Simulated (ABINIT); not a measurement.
# SnS2 (Berndtite-2T): G0W0 with ABINIT, start to end, part 2 of 3

Wanted: ground state, empty states, screening and self-energy for SnS2 (Berndtite-2T).

ABINIT 10.8.3; PBEsol and many-body steps on it, plane waves. Known limits of the many-body steps: not at the basis limit; no spin-orbit coupling; coarse k mesh.

So far. Step 2 (Ground state): The gap is indirect, with the least direct gap 0.49 eV higher.

The database entry behind the starting cell differs from later determinations by our own check (c about 0.5 % short), so it need not match the best structure at ambient conditions.

### 3. Bands along the symmetry lines

Level of this step: DFT, PBEsol, plane waves, norm-conserving pseudopotentials (ABINIT).

The cheap functional maps the bands first; the places of the edges decide which points the dearer methods must see.

Input file run.abi:

```
acell 3*1.0 Angstrom
rprim 
  3.639000000016 -0.000000000004 0.000000000000
  -1.819500000005 3.151466444388 0.000000000000
  0.000000000000 0.000000000000 5.868000000000
ntypat 2
znucl 50 16
natom 3
typat 1 2 2
xred 
  0.000000000000 0.000000000000 0.000000000000
  0.333333333333 0.666666666667 0.250000000000
  0.666666666667 0.333333333333 0.750000000000
pp_dirpath "pseudos"
pseudos "Sn.upf, S.upf"
ecut 38
iscf -2
irdden 1
kptopt 0
nkpt 75
kpt 
  0.00000000 0.00000000 0.00000000
  0.06250000 0.00000000 0.00000000
  0.12500000 0.00000000 0.00000000
  0.18750000 0.00000000 0.00000000
  0.25000000 0.00000000 0.00000000
  0.31250000 0.00000000 0.00000000
  0.37500000 0.00000000 0.00000000
  0.43750000 0.00000000 0.00000000
  0.50000000 0.00000000 0.00000000
  0.47916667 0.04166667 0.00000000
  0.45833333 0.08333333 0.00000000
  0.43750000 0.12500000 0.00000000
  0.41666666 0.16666666 0.00000000
  0.39583333 0.20833333 0.00000000
  0.37500000 0.25000000 0.00000000
  0.35416666 0.29166666 0.00000000
  0.33333333 0.33333333 0.00000000
  0.29166666 0.29166666 0.00000000
  0.25000000 0.25000000 0.00000000
  0.20833333 0.20833333 0.00000000
  0.16666666 0.16666666 0.00000000
  0.12500000 0.12500000 0.00000000
  0.08333333 0.08333333 0.00000000
  0.04166667 0.04166667 0.00000000
  0.00000000 0.00000000 0.00000000
  0.00000000 0.00000000 0.06250000
  0.00000000 0.00000000 0.12500000
  0.00000000 0.00000000 0.18750000
  0.00000000 0.00000000 0.25000000
  0.00000000 0.00000000 0.31250000
  0.00000000 0.00000000 0.37500000
  0.00000000 0.00000000 0.43750000
  0.00000000 0.00000000 0.50000000
  0.06250000 0.00000000 0.50000000
  0.12500000 0.00000000 0.50000000
  0.18750000 0.00000000 0.50000000
  0.25000000 0.00000000 0.50000000
  0.31250000 0.00000000 0.50000000
  0.37500000 0.00000000 0.50000000
  0.43750000 0.00000000 0.50000000
  0.50000000 0.00000000 0.50000000
  0.47916667 0.04166667 0.50000000
  0.45833333 0.08333333 0.50000000
  0.43750000 0.12500000 0.50000000
  0.41666666 0.16666666 0.50000000
  0.39583333 0.20833333 0.50000000
  0.37500000 0.25000000 0.50000000
  0.35416666 0.29166666 0.50000000
  0.33333333 0.33333333 0.50000000
  0.29166666 0.29166666 0.50000000
  0.25000000 0.25000000 0.50000000
  0.20833333 0.20833333 0.50000000
  0.16666666 0.16666666 0.50000000
  0.12500000 0.12500000 0.50000000
  0.08333333 0.08333333 0.50000000
  0.04166667 0.04166667 0.50000000
  0.00000000 0.00000000 0.50000000
  0.50000000 0.00000000 0.50000000
  0.50000000 0.00000000 0.43750000
  0.50000000 0.00000000 0.37500000
  0.50000000 0.00000000 0.31250000
  0.50000000 0.00000000 0.25000000
  0.50000000 0.00000000 0.18750000
  0.50000000 0.00000000 0.12500000
  0.50000000 0.00000000 0.06250000
  0.50000000 0.00000000 0.00000000
  0.33333333 0.33333333 0.50000000
  0.33333333 0.33333333 0.43750000
  0.33333333 0.33333333 0.37500000
  0.33333333 0.33333333 0.31250000
  0.33333333 0.33333333 0.25000000
  0.33333333 0.33333333 0.18750000
  0.33333333 0.33333333 0.12500000
  0.33333333 0.33333333 0.06250000
  0.33333333 0.33333333 0.00000000
istwfk *1
nband 27
nbdbuf 5
tolwfr 1e-07
nstep 50
prtwf 0
prtvol 0
indata_prefix "in"
outdata_prefix "out"
tmpdata_prefix "tmp"
```

Run with:

```
$ OMP_NUM_THREADS=1 mpirun -n 4 abinit run.abi > log
```

Numbers of over 12 decimals in the logs are rounded to 6 here.

Output:

```text
.Version 10.8.3 of ABINIT. v10.8.2 released Aug 2026.

 Symmetries : space group P-3 m 1 (#164); Bravais hP (primitive hexag.)
[... echo of the input left out ...]
== DATASET  1 ==================================================================
-   mpi_nproc: 4, omp_nthreads: 1 (-1 if OMP is not activated)

--- !DatasetInfo
iteration_state: {dtset: 1, }
dimensions: {natom: 3, nkpt: 75, mband: 27, nsppol: 1, nspinor: 1, nspden: 1, mpw: 5155, }
cutoff_energies: {ecut:  38.0, pawecutdg:  -1.0, }
electrons: {nelect:   3.40000000E+01, charge:   0.00000000E+00, occopt:   1.00000000E+00, tsmear:   1.00000000E-02, }

 Real(R)+Recip(G) space primitive vectors, cartesian coordinates (Bohr,Bohr^-1):
 R(1)=  6.8767134  0.0000000  0.0000000  G(1)=  0.1454183  0.0839573  0.0000000
 R(2)= -3.4383567  5.9554085  0.0000000  G(2)=  0.0000000  0.1679146  0.0000000
 R(3)=  0.0000000  0.0000000 11.0889129  G(3)=  0.0000000  0.0000000  0.0901802
 Unit cell volume ucvol=  4.5413131E+02 bohr^3
 Angles (23,13,12)=  9.00000000E+01  9.00000000E+01  1.20000000E+02 degrees

 getcut: wavevector=  0.0000  0.0000  0.0000  ngfft=  40  40  64
         ecut(hartree)=     38.000   => boxcut(ratio)=   2.07986

--- Pseudopotential description ------------------------------------------------
- Sn Generated using ONCVPSP code by D. R. Hamann
- 50.00000  22.00000  180301                  znucl, zion, pspdat
12 -116133 2 -1 1628                          pspcod,pspxc,lmax,lloc,mmax
     nproj     2     2     2
  pspatm : epsatm=   27.40034533
         --- l  ekb(1:nproj) -->
             0    9.713037   -0.634809
             1    4.010174   -0.276233
             2   -2.400688   -0.611864
 pspatm: atomic psp has been read  and splines computed

- S Generated using ONCVPSP code by D. R. Hamann
- 16.00000   6.00000  180301                  znucl, zion, pspdat
12 -116133 2 -1 1146                          pspcod,pspxc,lmax,lloc,mmax
     nproj     2     2     2
  pspatm : epsatm=    8.71840686
         --- l  ekb(1:nproj) -->
[...]
pspatm: atomic psp has been read  and splines computed

--------------------------------------------------------------------------------

================================================================================
 prteigrs : about to open file out_EIG
 Non-SCF case, kpt    1 (  0.00000  0.00000  0.00000), residuals and eigenvalues=
  4.61E-08  1.71E-08  2.58E-08  1.36E-08  4.44E-08  5.20E-08  1.34E-08  2.20E-08
  6.83E-08  5.65E-08  8.91E-08  3.11E-08  4.19E-08  6.31E-08  3.52E-08  7.48E-08
  6.41E-08  8.32E-08  3.79E-08  5.11E-08  7.61E-08  5.08E-08  2.72E-08  1.15E-06
[...]
-4.5558E+00 -2.9322E+00 -2.9322E+00 -2.9320E+00 -5.9191E-01 -5.9191E-01
 -5.9014E-01 -5.8910E-01 -5.8910E-01 -3.3419E-01 -2.5602E-01 -3.3605E-02
  1.5271E-01  1.5271E-01  1.6299E-01  1.6299E-01  1.7728E-01  2.4561E-01
[...]
Non-SCF case, kpt    2 (  0.06250  0.00000  0.00000), residuals and eigenvalues=
[...]
Non-SCF case, kpt    3 (  0.12500  0.00000  0.00000), residuals and eigenvalues=
[...]
Non-SCF case, kpt   74 (  0.33333  0.33333  0.06250), residuals and eigenvalues=
[...]
Non-SCF case, kpt   75 (  0.33333  0.33333  0.00000), residuals and eigenvalues=
[...]
4.3000E-02  4.3000E-02  5.6014E-02  1.2330E-01  1.2330E-01  2.4893E-01
  4.3134E-01  4.3134E-01  4.5954E-01  4.6090E-01  5.0041E-01  5.0041E-01
[...]
--- !ResultsGS
iteration_state: {dtset: 1, }
comment   : Summary of ground state results
lattice_vectors:
- [  6.8767134,  -0.0000000,   0.0000000, ]
- [ -3.4383567,   5.9554085,   0.0000000, ]
- [  0.0000000,   0.0000000,  11.0889129, ]
lattice_lengths: [   6.87671,    6.87671,   11.08891, ]
lattice_angles: [ 90.000,  90.000, 120.000, ] # degrees, (23, 13, 12)
lattice_volume:   4.5413131E+02
convergence: {deltae:  0.000E+00, res2:  0.000E+00, residm:  9.991E-08, diffor:  0.000E+00, }
etotal    :  -2.43499498E+02
entropy   :   0.00000000E+00
fermie    :   1.77283195E-01
cartesian_stress_tensor: null
pressure_GPa: null
xred      :
- [  0.0000E+00,   0.0000E+00,   0.0000E+00, Sn]
- [  3.3333E-01,   6.6667E-01,   2.5000E-01,  S]
- [  6.6667E-01,   3.3333E-01,   7.5000E-01,  S]
cartesian_forces: null
force_length_stats: {min: null, max: null, mean: null, }

 Integrated electronic density in atomic spheres:
 ------------------------------------------------
 Atom  Sphere_radius  Integrated_density
[...]
================================================================================

 ----iterations are completed or convergence reached----

 Mean square residual over all n,k,spin=   45.271E-09; max=  99.911E-09
 reduced coordinates (array xred) for    3 atoms
[...]
cartesian coordinates (angstrom) at end:
    1      0.000000     0.000000     0.000000
    2      2e-12     2.100978     1.467000
    3      1.819500     1.050489     4.401000
 length scales=  1.889726125908  1.889726125908  1.889726125908 bohr
              =  1.000000000000  1.000000000000  1.000000000000 angstroms
 prteigrs : about to open file out_EIG
 Eigenvalues (hartree) for nkpt=  75  k points:
 kpt#   1, nband= 27, wtk=  1.00000, kpt=  0.0000  0.0000  0.0000 (reduced coord)
[...]
kpt#   2, nband= 27, wtk=  1.00000, kpt=  0.0625  0.0000  0.0000 (reduced coord)
[...]
kpt#   3, nband= 27, wtk=  1.00000, kpt=  0.1250  0.0000  0.0000 (reduced coord)
[...]
kpt#  74, nband= 27, wtk=  1.00000, kpt=  0.3333  0.3333  0.0625 (reduced coord)
[...]
0.63189    0.63558    0.66245
 kpt#  75, nband= 27, wtk=  1.00000, kpt=  0.3333  0.3333  0.0000 (reduced coord)
[...]
-0.58811   -0.24005   -0.24005   -0.09147    0.04300    0.04300    0.05601    0.12330
   0.12330    0.24893    0.43134    0.43134    0.45954    0.46090    0.50041    0.50041
   0.63251    0.63286    0.65016

== END DATASET(S) ==============================================================
================================================================================

 -outvars: echo values of variables after computation  --------
            nband          27
             nkpt          75
          spgroup         164
 [... the other variables as echoed above ...]

 Calculation completed.
```

The job ended after 37 s (4 MPI ranks of Arm Neoverse V1, shared host; peak memory 0.42 GiB).

Numbers from this step:

```
gap                        : 1.322 eV
k of the valence top       : 0.0417, 0.0417, 0
k of the conduction bottom : 0.5, 0, 0.3125
least direct gap           : 1.859 eV
```

The gap is 1.322 eV, −0.044 eV from the run before at this level.

Electronic bands along the path, in eV, zero at the top of the highest filled band:

```csv
point,band 14,band 15,band 16,band 17,band 18,band 19,band 20,band 21
Γ,-0.68,-0.40,-0.40,-0.01,1.85,3.50,5.33,5.33
halfway,-2.25,-1.93,-0.21,-0.17,2.53,4.57,6.08,6.20
M,-2.82,-2.63,-1.10,-0.32,1.63,4.33,5.76,6.03
halfway,-3.28,-2.78,-1.24,-1.15,2.03,5.70,5.92,6.67
K,-3.66,-3.31,-1.48,-1.48,1.94,6.91,6.91,7.67
halfway,-3.39,-1.34,-1.22,-0.17,2.73,5.61,5.66,6.36
Γ,-0.68,-0.40,-0.40,-0.01,1.85,3.50,5.33,5.33
halfway,-0.73,-0.73,-0.32,-0.32,2.57,3.54,5.19,5.19
A,-0.77,-0.77,-0.26,-0.26,3.05,3.58,5.06,5.06
halfway,-1.78,-1.67,-1.37,-0.43,2.27,5.02,6.17,6.33
L,-2.46,-1.87,-0.78,-0.68,1.40,4.55,5.40,6.22
halfway,-3.54,-2.66,-0.60,-0.42,2.30,5.07,5.81,6.18
H,-4.19,-3.70,-0.38,-0.38,3.02,5.24,5.24,6.99
halfway,-2.69,-1.81,-0.90,-0.80,2.71,5.24,6.25,6.33
A,-0.77,-0.77,-0.26,-0.26,3.05,3.58,5.06,5.06
jump to L,-2.46,-1.87,-0.78,-0.68,1.40,4.55,5.40,6.22
halfway,-2.55,-2.43,-0.76,-0.50,1.36,4.42,6.10,6.42
M,-2.82,-2.63,-1.10,-0.32,1.63,4.33,5.76,6.03
jump to H,-4.19,-3.70,-0.38,-0.38,3.02,5.24,5.24,6.99
halfway,-3.96,-3.51,-0.92,-0.92,2.45,6.00,6.00,7.34
K,-3.66,-3.31,-1.48,-1.48,1.94,6.91,6.91,7.67
```

### 4. Empty states on the mesh, 3×3×2 mesh, 176 bands

The sums over transitions need many empty states on a uniform mesh; this step solves for them.

Input file run.abi:

```
acell 3*1.0 Angstrom
rprim 
  3.639000000016 -0.000000000004 0.000000000000
  -1.819500000005 3.151466444388 0.000000000000
  0.000000000000 0.000000000000 5.868000000000
ntypat 2
znucl 50 16
natom 3
typat 1 2 2
xred 
  0.000000000000 0.000000000000 0.000000000000
  0.333333333333 0.666666666667 0.250000000000
  0.666666666667 0.333333333333 0.750000000000
pp_dirpath "pseudos"
pseudos "Sn.upf, S.upf"
ecut 38
ngkpt 3 3 2
nshiftk 1
shiftk 0 0 0
kptopt 1
chksymbreak 0
iscf -2
irdden 1
istwfk *1
nband 176
nbdbuf 16
tolwfr 1e-09
nstep 60
prtvol 0
indata_prefix "in"
outdata_prefix "out"
tmpdata_prefix "tmp"
```

Output:

```text
.Version 10.8.3 of ABINIT. v10.8.2 released Aug 2026.

 Symmetries : space group P-3 m 1 (#164); Bravais hP (primitive hexag.)
[... echo of the input left out ...]
== DATASET  1 ==================================================================
-   mpi_nproc: 4, omp_nthreads: 1 (-1 if OMP is not activated)

--- !DatasetInfo
iteration_state: {dtset: 1, }
dimensions: {natom: 3, nkpt: 6, mband: 176, nsppol: 1, nspinor: 1, nspden: 1, mpw: 5155, }
cutoff_energies: {ecut:  38.0, pawecutdg:  -1.0, }
electrons: {nelect:   3.40000000E+01, charge:   0.00000000E+00, occopt:   1.00000000E+00, tsmear:   1.00000000E-02, }

 Real(R)+Recip(G) space primitive vectors, cartesian coordinates (Bohr,Bohr^-1):
 R(1)=  6.8767134  0.0000000  0.0000000  G(1)=  0.1454183  0.0839573  0.0000000
 R(2)= -3.4383567  5.9554085  0.0000000  G(2)=  0.0000000  0.1679146  0.0000000
 R(3)=  0.0000000  0.0000000 11.0889129  G(3)=  0.0000000  0.0000000  0.0901802
 Unit cell volume ucvol=  4.5413131E+02 bohr^3
 Angles (23,13,12)=  9.00000000E+01  9.00000000E+01  1.20000000E+02 degrees

 getcut: wavevector=  0.0000  0.0000  0.0000  ngfft=  40  40  64
         ecut(hartree)=     38.000   => boxcut(ratio)=   2.07986

--- Pseudopotential description ------------------------------------------------
- Sn Generated using ONCVPSP code by D. R. Hamann
- 50.00000  22.00000  180301                  znucl, zion, pspdat
12 -116133 2 -1 1628                          pspcod,pspxc,lmax,lloc,mmax
     nproj     2     2     2
  pspatm : epsatm=   27.40034533
         --- l  ekb(1:nproj) -->
             0    9.713037   -0.634809
             1    4.010174   -0.276233
             2   -2.400688   -0.611864
 pspatm: atomic psp has been read  and splines computed

- S Generated using ONCVPSP code by D. R. Hamann
- 16.00000   6.00000  180301                  znucl, zion, pspdat
12 -116133 2 -1 1146                          pspcod,pspxc,lmax,lloc,mmax
     nproj     2     2     2
  pspatm : epsatm=    8.71840686
         --- l  ekb(1:nproj) -->
[...]
pspatm: atomic psp has been read  and splines computed

--------------------------------------------------------------------------------

================================================================================
 prteigrs : about to open file out_EIG
 Non-SCF case, kpt    1 (  0.00000  0.00000  0.00000), residuals and eigenvalues=
  3.23E-10  6.12E-10  5.95E-10  5.81E-10  5.29E-10  7.74E-10  8.93E-10  5.48E-11
  6.79E-10  3.37E-10  4.74E-10  5.04E-10  3.01E-11  6.02E-10  4.95E-10  7.51E-10
  5.24E-10  3.13E-11  7.15E-10  5.60E-10  8.81E-10  5.25E-10  3.98E-10  9.27E-10
[...]
-4.5558E+00 -2.9322E+00 -2.9322E+00 -2.9320E+00 -5.9191E-01 -5.9191E-01
 -5.9014E-01 -5.8910E-01 -5.8910E-01 -3.3419E-01 -2.5602E-01 -3.3605E-02
  1.5271E-01  1.5271E-01  1.6299E-01  1.6299E-01  1.7728E-01  2.4561E-01
[...]
3.5496E+00  3.5605E+00  3.5710E+00  3.5710E+00  3.5755E+00  3.5755E+00
  3.5763E+00  3.6070E+00  3.6070E+00  3.6166E+00  3.6314E+00  3.6314E+00
  3.7090E+00  3.7364E+00
 prteigrs : prtvol=0 or 1, do not print more k-points.

--- !ResultsGS
iteration_state: {dtset: 1, }
comment   : Summary of ground state results
lattice_vectors:
- [  6.8767134,  -0.0000000,   0.0000000, ]
- [ -3.4383567,   5.9554085,   0.0000000, ]
- [  0.0000000,   0.0000000,  11.0889129, ]
lattice_lengths: [   6.87671,    6.87671,   11.08891, ]
lattice_angles: [ 90.000,  90.000, 120.000, ] # degrees, (23, 13, 12)
lattice_volume:   4.5413131E+02
convergence: {deltae:  0.000E+00, res2:  0.000E+00, residm:  9.813E-10, diffor:  0.000E+00, }
etotal    :  -2.43499498E+02
entropy   :   0.00000000E+00
fermie    :   1.77283195E-01
cartesian_stress_tensor: null
pressure_GPa: null
xred      :
- [  0.0000E+00,   0.0000E+00,   0.0000E+00, Sn]
- [  3.3333E-01,   6.6667E-01,   2.5000E-01,  S]
- [  6.6667E-01,   3.3333E-01,   7.5000E-01,  S]
cartesian_forces: null
force_length_stats: {min: null, max: null, mean: null, }

 Integrated electronic density in atomic spheres:
 ------------------------------------------------
 Atom  Sphere_radius  Integrated_density
[...]
================================================================================

 ----iterations are completed or convergence reached----

 Mean square residual over all n,k,spin=   38.239E-11; max=  98.130E-11
 reduced coordinates (array xred) for    3 atoms
[...]
0.333333333333      0.666666666667      0.250000000000
       0.666666666667      0.333333333333      0.750000000000

 cartesian coordinates (angstrom) at end:
    1      0.000000     0.000000     0.000000
    2      2e-12     2.100978     1.467000
    3      1.819500     1.050489     4.401000
 length scales=  1.889726125908  1.889726125908  1.889726125908 bohr
              =  1.000000000000  1.000000000000  1.000000000000 angstroms
 prteigrs : about to open file out_EIG
 Eigenvalues (hartree) for nkpt=   6  k points:
 kpt#   1, nband=176, wtk=  0.05556, kpt=  0.0000  0.0000  0.0000 (reduced coord)
[...]
3.50855    3.50870    3.54956    3.56045    3.57105    3.57105    3.57547    3.57547
   3.57628    3.60702    3.60702    3.61661    3.63137    3.63137    3.70897    3.73642
 prteigrs : prtvol=0 or 1, do not print more k-points.

== END DATASET(S) ==============================================================
================================================================================

 -outvars: echo values of variables after computation  --------
            nband         176
             nkpt           6
          spgroup         164
 [... the other variables as echoed above ...]

 Calculation completed.
```

The job ended after 63 s (4 MPI ranks; peak memory 0.38 GiB).

Numbers from this step:

- gap: 1.819 eV
- k of the valence top: 0, 0, 0
- k of the conduction bottom: 0.3333, 0, 0.5
- least direct gap: 1.859 eV
- k points computed: 6
- lowest point of the top converged band, above the valence top: 85.2239 eV

On this mesh the gap is 1.819 eV. The earlier step found 1.366 eV, so this mesh misses an edge.

### 5. Screening, 3×3×2 mesh, 160 bands, screening to 130.6 eV

The RPA dielectric matrix is built and inverted for each q.

This step: RPA screening on PBEsol, plane waves, norm-conserving pseudopotentials.

Edit run.abi of step 4 so:

```diff
@@ -21,10 +21,11 @@
 chksymbreak 0
-iscf -2
-irdden 1
 istwfk *1
-nband 176
-nbdbuf 16
-tolwfr 1e-09
-nstep 60
-prtvol 0
+occopt 1
+irdwfk 1
+optdriver 3
+nband 160
+ecuteps 4.8
+inclvkb 2
+awtr 1
+symchi 1
 indata_prefix "in"
```

Output:

```text
.Version 10.8.3 of ABINIT. v10.8.2 released Aug 2026.

 Symmetries : space group P-3 m 1 (#164); Bravais hP (primitive hexag.)
[... echo of the input left out ...]
== DATASET  1 ==================================================================
-   mpi_nproc: 4, omp_nthreads: 1 (-1 if OMP is not activated)

--- !DatasetInfo
iteration_state: {dtset: 1, }
dimensions: {natom: 3, nkpt: 6, mband: 160, nsppol: 1, nspinor: 1, nspden: 1, mpw: 5155, }
cutoff_energies: {ecut:  38.0, pawecutdg:  -1.0, }
electrons: {nelect:   3.40000000E+01, charge:   0.00000000E+00, occopt:   1.00000000E+00, tsmear:   1.00000000E-02, }

 SCREENING: Calculation of the susceptibility and dielectric matrices

 Based on a program developped by R.W. Godby, V. Olevano, G. Onida, and L. Reining.
 Incorporated in ABINIT by V. Olevano, G.-M. Rignanese, and M. Torrent.
.Using double precision arithmetic ; gwpc =  8

[... cell and pseudopotentials left out ...]
--------------------------------------------------------------------------------

 ==== K-mesh for the wavefunctions ====
 Number of points in the irreducible wedge :     6
[... list of points left out ...]
 Together with 12 symmetry operations and time-reversal symmetry
 yields    18 points in the full Brillouin Zone.

 ==== Q-mesh for the screening function ====
 Number of points in the irreducible wedge :     6
[... list of points left out ...]
 Together with 12 symmetry operations and time-reversal symmetry
 yields    18 points in the full Brillouin Zone.

 setmesh: FFT mesh size selected  =    24x   24x   45
          total number of points  =        25920

 vcoul_init : cutoff-mode = AUXILIARY_FUNCTION
 q-points for optical limit:   1
     1)      0.000010    0.000020    0.000030

- screening: taking advantage of time-reversal symmetry
- Maximum band index for partially occupied states nbvw = 17
- Remaining bands to be divided among processors   nbcw = 143
- Number of bands treated by each node ~35

 Number of electrons calculated from density =   34.0000; Expected =   34.0000
 average of density, n =  0.074868
 r_s =    1.4719
 omega_plasma =   26.3939 [eV]

 calculating chi0 at frequencies [eV] :
  1    0.000000E+00    0.000000E+00
  2    0.000000E+00    2.639395E+01

--------------------------------------------------------------------------------
  q-point number  1        q = ( 0.000000, 0.000000, 0.000000) [r.l.u.]
--------------------------------------------------------------------------------
[... chi0 elements left out ...]
 For q-point:  0.000010 0.000020 0.000030
  dielectric constant =  11.8932
  dielectric constant without local fields =  13.7753

  Average fulfillment of the sum rule on Im[epsilon] for q-point    1 :     70.74  [%]
[... wings left out ...]
  q-point number  2        q = ( 0.333333, 0.000000, 0.000000) [r.l.u.]
--------------------------------------------------------------------------------
[... chi0 elements left out ...]
  Average fulfillment of the sum rule on Im[epsilon] for q-point    2 :     74.83  [%]

 [... 4 further q-points ...]
```

Elapsed: 31 s, on 4 MPI ranks; peak memory 0.94 GiB.

This step gave:

```yaml
eps_infinity_with_local_fields_on_this_mesh_along_the_program_s_q_direction: 11.89
the_same_without_local_fields: 13.78
plasma_frequency: 26.39 eV
plane_waves_in_the_screening_matrix: 245
```

Local fields lower ε∞ by 14 %. On a Γ-centred mesh this coarse the value itself is usually too large, while a short band sum pulls it down.

(Continued in part 3 of 3.)

[Paths, hosts, dates, memory and timing lines, banners, echoed tables and standing remarks are left out of the program output.]

[Logs are printed without paths, hosts, clocks, repeated set-up lines and the standing remarks that a program may print on its own settings, such as how far it seeks lower states.]

[Runs of the session that timed out or met a known fault of the program may be left out.]

[Hosts, paths, dates, database ids (printed as entryN), source tags and the programs' standing remarks are cut or masked in the printed files.]

[G0W0 gaps are taken among the corrected bands and points alone; a level outside them can change the order at an edge.]

[Where the unnamed code stands beside ABINIT at settings called matched, ABINIT's density can come from a denser mesh and the files from another edition; pairs whose starting gaps differed by over 0.03 eV were left out, so agreement reads better than it is.]
